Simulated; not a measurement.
# Cost against accuracy in the optics of VCl2O (model structure), part 2 of 2

Settings are changed, step by step, from a base run on VCl2O (model structure). The cell was made here by substitution or stacking, whether or not such a phase is known.

DFT, PBE, plane-wave PAW, default files, scalar-relativistic, independent-particle optical response without local fields.

So far. Step 5 (Coarser mesh, 10×8×1): The strongest peak stays at 4.62 eV, in 44 % of the base run's time. Step 6 (Line width, 0.3 eV): The strongest peak, at 4.62 eV before, now lies at 12.7 eV (another peak of like height takes the lead), at about the same cost.

### Step 7. Open boundary along the normal

A sheet's results per area should not hang on the cell's height; this step tests that.

input.yaml reads:

```yaml
crystal:
  lattice:
    - [3.4857309791, 0.0, 0.0]
    - [0.0, 3.601364572, 0.0]
    - [0.0, 0.0, 18.31]
  atoms:
    - { symbol: V, position: [0.0, 0.5, 0.5], spin: 2.0 }
    - { symbol: Cl, position: [0.4999999947, 0.5, 0.4096972822] }
    - { symbol: Cl, position: [0.5000000053, 0.5, 0.5903027178] }
    - { symbol: O, position: [0.0, 0.0, 0.5] }
  periodic: [true, true, false]
magnetization:
  spin_polarized: true
kpoints:
  mp_grid: { grid: [10, 10, 1] }
scf:
  occupations: { method: fermi_dirac, width: 0.05 }
hamiltonian:
  xc: pbe
  pseudopotentials: { kind: paw }
output:
  optics:
    e_range: [0, 20]
    de: 0.05
    sigma: 0.15
    drude_damping: 0.1
    nscf_kmesh: { grid: [18, 18, 1] }
    bands: { spectra_wanted_up_to: 20 }
```

Started as:

```console
> dft run input.yaml --threads 4 --pin off --max-ram 8192MiB --backend cpu --events-out ev --progress --plain --runs-dir out
```

Numbers of over 12 decimals in the logs are rounded to 6 here.

What it wrote:

```text
[...]
Crystal: 4 atoms, lattice volume = 381.796 Å³
Basis set: ecut = 420 eV, 7423 PW (Γ)
Bands: 22, of which v1, the nominal top of the filled ones, is band 17 counted from 1 (16 counted from 0)
[...]
k-points: 36 of 100
[...]
SCF 1 converged in 15 iterations: F = -5642.766925 eV  dr2 = 1.39e-13
[...]
SCF converged after 15 iterations
Magnetization: 1.0000 μB (17.0000 up, 16.0000 down)
[...]
Free energy (F): -5642.766925 eV
[...]
Fermi energy:    -6.344706 eV
[...]
(head of the table of spectra)
# intraband_term = drude
# n_periodic_directions = 2
[...]
# eps1_interband_at_0_completed(xx yy zz) = 2.115104 3.282193 1.844884
# k_sum = mesh_cells
# eps2_relative_error = 0.0019
# drude_weight_relative_error = 0.0096
# eps1_interband_at_0_relative_error = 0.0037
# f_sum_interband_n_eff(xx yy zz) = 21.312001 21.943365 21.314230
# f_sum_interband_n_eff_momentum_only(xx yy zz) = 23.723353 23.723791 23.687076
# fermi_ev = -6.352110
# fermi_mp_grid = 18 18 1
# fermi_mp_shift = 0 0 0
# occupation_method = fermi_dirac
# smearing_width_ev = 5e-2
# drude_damping_ev = 1e-1
[...]
# drude_plasma_energy_ev(xx yy zz) = 0.471300 0.899193 0.000000
# f_sum_intraband_n_eff(xx yy zz) = 0.061505 0.223884 0.000000
# f_sum_n_eff(xx yy zz) = 21.373506 22.167248 21.314230 of n_electrons = 33.000000
```

It took 4 min on 4 threads of Intel Xeon Platinum 8488C (Sapphire Rapids), shared host; peak memory 6.1 GiB.

This step gave:

* absolute magnetization: 1.312 μB
* site moments: 0.7803, -0.009114, -0.009114, -0.09571 μB
* strongest absorbance peak: 4.615 eV
* peak absorbance: 14.70 %
* bands summed: 127
* spectra valid up to: 28.47 eV
* program's estimate of the k-sum error in Im epsilon: 0.19 %

The absorbance of the free sheet, E ∥ x has structure finer than the step of the table below, so its rows give means over 0.5 eV, whole bins alone (the curve runs from 0.3 to 20 eV). Peaks (eV: height): base run 4.60: 14.7, 6.30: 6.43, 9.40: 5.24, 11.15: 11.6, 12.60: 13.7, 16.20: 11.2, 19.45: 5.00; open boundary along the normal 4.60: 14.7, 6.30: 6.43, 9.40: 5.41, 11.15: 11.8, 13.80: 14.0, 16.20: 10.7, 19.45: 4.59.

The runs together, line E ∥ x. The absorbance of the free sheet, E ∥ x by photon energy; means over each step:

```csv
photon energy (eV),base run (%),open boundary along the normal (%)
1.0,0.125,0.124
1.5,0.691,0.691
2.0,1.74,1.74
2.5,2.27,2.27
3.0,2.50,2.50
3.5,4.62,4.62
4.0,5.13,5.13
4.5,13.3,13.3
5.0,7.59,7.59
5.5,5.00,5.00
6.0,5.71,5.71
6.5,6.30,6.30
7.0,5.50,5.49
7.5,4.05,4.08
8.0,3.54,3.54
8.5,2.00,1.93
9.0,2.98,2.98
9.5,4.66,4.73
10.0,3.70,4.08
10.5,7.05,6.48
11.0,10.6,10.6
11.5,9.40,9.50
12.0,10.1,10.5
12.5,12.9,12.7
13.0,12.5,12.2
13.5,12.4,12.5
14.0,12.8,12.8
14.5,9.90,9.95
15.0,8.76,9.05
15.5,7.94,7.97
16.0,9.33,9.08
16.5,7.89,7.80
17.0,4.39,4.44
17.5,3.81,3.71
18.0,2.67,2.81
18.5,2.58,2.76
19.0,3.33,3.50
19.5,4.51,4.21
```

The strongest peak stays at 4.62 eV, at 2.2 times the base run's time.

### Step 8. Uniaxial strain, x -2.0 %

Deforming the cell changes overlaps and with them gaps and oscillator strengths.

input.yaml, as its differences from that of step 7:

```diff
@@ -2,3 +2,3 @@
   lattice:
-    - [3.4857309791, 0.0, 0.0]
+    - [3.4160163595, 0.0, 0.0]
     - [0.0, 3.601364572, 0.0]
@@ -10,3 +10,2 @@
     - { symbol: O, position: [0.0, 0.0, 0.5] }
-  periodic: [true, true, false]
 magnetization:
```

What it wrote:

```text
[...]
Crystal: 4 atoms, lattice volume = 225.255 Å³
Basis set: ecut = 420 eV, 4391 PW (Γ)
Bands: 22, of which v1, the nominal top of the filled ones, is band 17 counted from 1 (16 counted from 0)
[...]
k-points: 36 of 100
[...]
SCF 1 converged in 14 iterations: F = -5642.753051 eV  dr2 = 2.32e-13
[...]
SCF converged after 14 iterations
Magnetization: 1.0000 μB (17.0000 up, 16.0000 down)
[...]
Free energy (F): -5642.753051 eV
[...]
Fermi energy:    -2.471609 eV
[...]
(head of the table of spectra)
# intraband_term = drude
# n_periodic_directions = 2
[...]
# eps1_interband_at_0_completed(xx yy zz) = 2.815078 4.634801 2.418436
# k_sum = mesh_cells
# eps2_relative_error = 0.0018
# drude_weight_relative_error = 0.0081
# eps1_interband_at_0_relative_error = 0.0037
# f_sum_interband_n_eff(xx yy zz) = 21.246925 21.858055 21.244077
# f_sum_interband_n_eff_momentum_only(xx yy zz) = 23.650082 23.651686 23.632806
# fermi_ev = -2.480514
# fermi_mp_grid = 18 18 1
# fermi_mp_shift = 0 0 0
# occupation_method = fermi_dirac
# smearing_width_ev = 5e-2
# drude_damping_ev = 1e-1
[...]
# drude_plasma_energy_ev(xx yy zz) = 0.639654 1.272291 0.000000
# f_sum_intraband_n_eff(xx yy zz) = 0.066842 0.264444 0.000000
# f_sum_n_eff(xx yy zz) = 21.313767 22.122499 21.244077 of n_electrons = 33.000000
```

It took 1.7 min on 4 threads; peak memory 3.6 GiB; 5.5 min of CPU time.

Read-outs, printed or worked out from the files:

```
absolute magnetization                              : 1.294 μB
site moments                                        : 0.7718, -0.004545, -0.004545, -0.09406 μB
strongest absorbance peak                           : 4.784 eV
peak absorbance                                     : 15.00 %
bands summed                                        : 93
spectra valid up to                                 : 27.46 eV
program's estimate of the k-sum error in Im epsilon : 0.18 %
electrons in the f-sum                              : 21.31
```

The atoms keep their fractional positions in the strained cell; they aren't relaxed.

The absorbance of the free sheet, E ∥ x has structure finer than the step of the table below, so its rows give means over 1 eV, whole bins alone (the curve runs from 0.3 to 20 eV). Peaks (eV: height): base run 4.6: 14.7, 6.3: 6.43, 9.4: 5.24, 11.2: 11.6, 12.6: 13.7, 16.2: 11.2, 19.4: 5.00; uniaxial strain, x -2.0 % 4.8: 15.0, 6.4: 6.44, 9.4: 4.97, 11.2: 11.6, 12.6: 14.8, 16.5: 10.8, 19.4: 5.02.

The runs together, line E ∥ x. Absorbance of the free sheet, E ∥ x against photon energy; means over each step:

```csv
photon energy (eV),base run (%),"uniaxial strain, x -2.0 % (%)"
1,0.207,0.144
2,1.63,1.61
3,3.07,3.15
4,6.76,5.22
5,8.78,10.3
6,5.53,5.40
7,5.32,5.81
8,3.34,3.66
9,3.21,3.57
10,4.51,4.31
11,9.75,9.55
12,10.3,10.5
13,12.6,13.1
14,12.3,12.4
15,8.75,8.77
16,8.89,8.41
17,4.80,6.26
18,2.87,3.33
19,3.51,3.45
```

The strongest peak goes from 4.62 to 4.78 eV, at about the same cost.

### Step 9. Runs side by side

Times are for 4 threads of Intel Xeon Platinum 8488C (Sapphire Rapids), shared host. The series side by side:

```csv
no.,run,strongest absorbance peak (eV),time,memory (GiB)
1,spectrum,4.615,1.8 min,3.7
2,"biaxial strain, x -2.0 %, y -2.0 %",4.813,1.8 min,3.6
3,"coarser mesh, 10×8×1",4.615,46 s,1.8
4,"line width, 0.3 eV",12.67,1.8 min,3.7
5,open boundary along the normal,4.615,4 min,6.1
6,"uniaxial strain, x -2.0 %",4.784,1.7 min,3.6
```

### Step 10. Outcome

```json
{
 "strongest absorbance peak": "4.62 eV",
 "peak absorbance": "14.7 %"
}
```

**Reading.** In the base run the highest peak of the absorbance, the carriers’ rise at the lowest energies apart, is 14.7 % of normally incident light, at 4.62 eV (E ∥ x, up to 20 eV). The carriers' damping of 0.1 eV is typed, not computed; it shapes the response at the lowest energies. The magnetic state comes from one start and need not be the lowest. In the base run the cell is 18.3 Å high, and the in-plane polarisability is (ε − 1) times that height over 4π; a run in another cell uses its own height. Bands touch or overlap by little at this level, so the carriers are few and their weight hangs on smearing, mesh and functional. The Fermi-Dirac width of 0.05 eV acts as an electron temperature of 580 K in the carriers' term. Besides steps told in other documents, this task had 1 run with a known fault of program or setting; those not told in a step above aren't shown.

[Logs are printed without paths, hosts, clocks, repeated set-up lines and the standing remarks that a program may print on its own settings, such as how far it seeks lower states.]

[Hosts, paths, dates, database ids (printed as entryN), source tags and the programs' standing remarks are cut or masked in the printed files.]
